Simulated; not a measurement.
All by the program, LDA, independent particles, without spin-orbit coupling, without spin polarisation; meshes and broadenings differ.

Problem. Order these by Drude plasma energy along the first axis, lowest first.
A. GeSb2Te4 (R-3m), 30.5 Å³ an atom
B. Cd (P6_3/mmc), 21.6 Å³ an atom
C. TiTe2 (P-3m1), 26.8 Å³ an atom
D. Te2Pt (P-3m1), 24.1 Å³ an atom

Solution. A (2.45 eV), C (3.46 eV), D (4.41 eV), B (7.76 eV).

For reference: TiTe2, a metal, with a Drude term, main peak of the conductivity above 1 eV at 7.25 eV; GeSb2Te4, a metal, with a Drude term, main peak of the conductivity above 1 eV at 6.71 eV; Te2Pt, a metal, with a Drude term, main peak of the conductivity above 1 eV at 1.68 eV; Cd, a metal, with a Drude term.

Measured cost of this study's runs, whether or not they are used above (cutoff 420 eV), on shared hosts:

| run | level | formula | atoms | k-mesh | dense mesh | hardware | wall time |
| --- | --- | --- | --- | --- | --- | --- | --- |
| SCF and bands | PBE | TiTe2 | 3 | 7×7×4 | – | 4 threads of Intel Xeon Platinum 8488C (Sapphire Rapids) | 7.2 s |
| SCF and optical response | LDA | TiTe2 | 3 | 9×9×5 | 12×12×5 | 4 threads of Intel Xeon Platinum 8488C (Sapphire Rapids) | 7.8 min |
| SCF and bands | PBE | GeSb2Te4 | 7 | 6×6×6 | – | 4 threads of Arm Neoverse V1 | 19 s |
| SCF and optical response | LDA | GeSb2Te4 | 7 | 6×6×6 | 6×6×6 | 4 threads of Arm Neoverse V1 | 18 min |
| SCF and bands | PBE | Te2Pt | 3 | 7×7×5 | – | 4 threads of Intel Xeon Platinum 8488C (Sapphire Rapids) | 2.6 s |
| SCF and optical response | LDA | Te2Pt | 3 | 9×9×6 | 12×12×7 | 4 threads of Intel Xeon Platinum 8488C (Sapphire Rapids) | 6.9 min |
| SCF and bands | PBE | Cd | 2 | 9×9×4 | – | 4 threads of Intel Xeon Platinum 8559C (Emerald Rapids) | 2.2 s |
| SCF and optical response | LDA | Cd | 2 | 11×11×5 | 15×15×6 | 4 threads of Intel Xeon Platinum 8559C (Emerald Rapids) | 72 s |
